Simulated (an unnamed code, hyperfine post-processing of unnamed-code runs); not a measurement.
# A contact shift by hand: 31P in LiNiPO4

A spin-polarised calculation (DFT, PBEsol+U, plane-wave PAW, default files (PAW set soft_2), collinear spin, scalar-relativistic; the unnamed code) with all Ni moments parallel (S = 1 each) puts a spin density ρ↑ − ρ↓ of 0.124 e/Å³, counted along the moments, at one P nucleus (4 Ni through links of 117 to 123° (4)). Take g = 2, spin-only moments and Θ = 0 K (a pure Curie law); γ/2π of 31P is 17.2515 MHz/T.

**Task.** Find the contact field, the hyperfine constant and the contact shift at 340 K and 360 K, supposing that the crystal is a paramagnet with these local moments at both.

1. A spin density ρ_s carries a moment density μB ρ_s, and the contact field is B_c = (2μ₀/3) μB ρ_s. For 1 e/Å³ that is 7.769 T, so B_c = 0.9634 T.

2. With H = A S·I summed over the ions, A = γB_c/(2πS) = 17.2515 × 0.9634 / 1 = 16.6 MHz.

3. In a field B0 the paramagnet reaches only a fraction of saturation, M/M_sat = g μB (S + 1) B0 / [3 k_B (T − Θ)]. At 340 K this is 2.6342e-03 per tesla, or 3.08 % at 11.7 T.

4. The shift is that fraction of B_c over B0, so B0 drops out: δ = 0.9634 × 2.6342e-03 × 10⁶ = 2540 ppm at 340 K.

5. At 360 K it scales by (340 − Θ)/(360 − Θ) = 0.944, to 2400 ppm.

6. The sign says that the spin at the nucleus is parallel to the Ni moments, as where half-filled orbitals delocalise onto the site. Over this level and the 2 others of the session's ladder with the same moment and an open gap (any hybrids aside), the field runs from 0.929 to 1.01 T. Orbital and pseudocontact parts are not included.

The run (unnamed code, SCF and fields at the nuclei, PBEsol+U, spin-polarised, LiNiPO4, 28 atoms, k-mesh 2×4×3, cutoff 420 eV) took 73 s on 4 threads of Arm Neoverse V2, shared host.

[Hosts, paths, dates, database ids (printed as entryN), source tags and the programs' standing remarks are cut or masked in the printed files.]
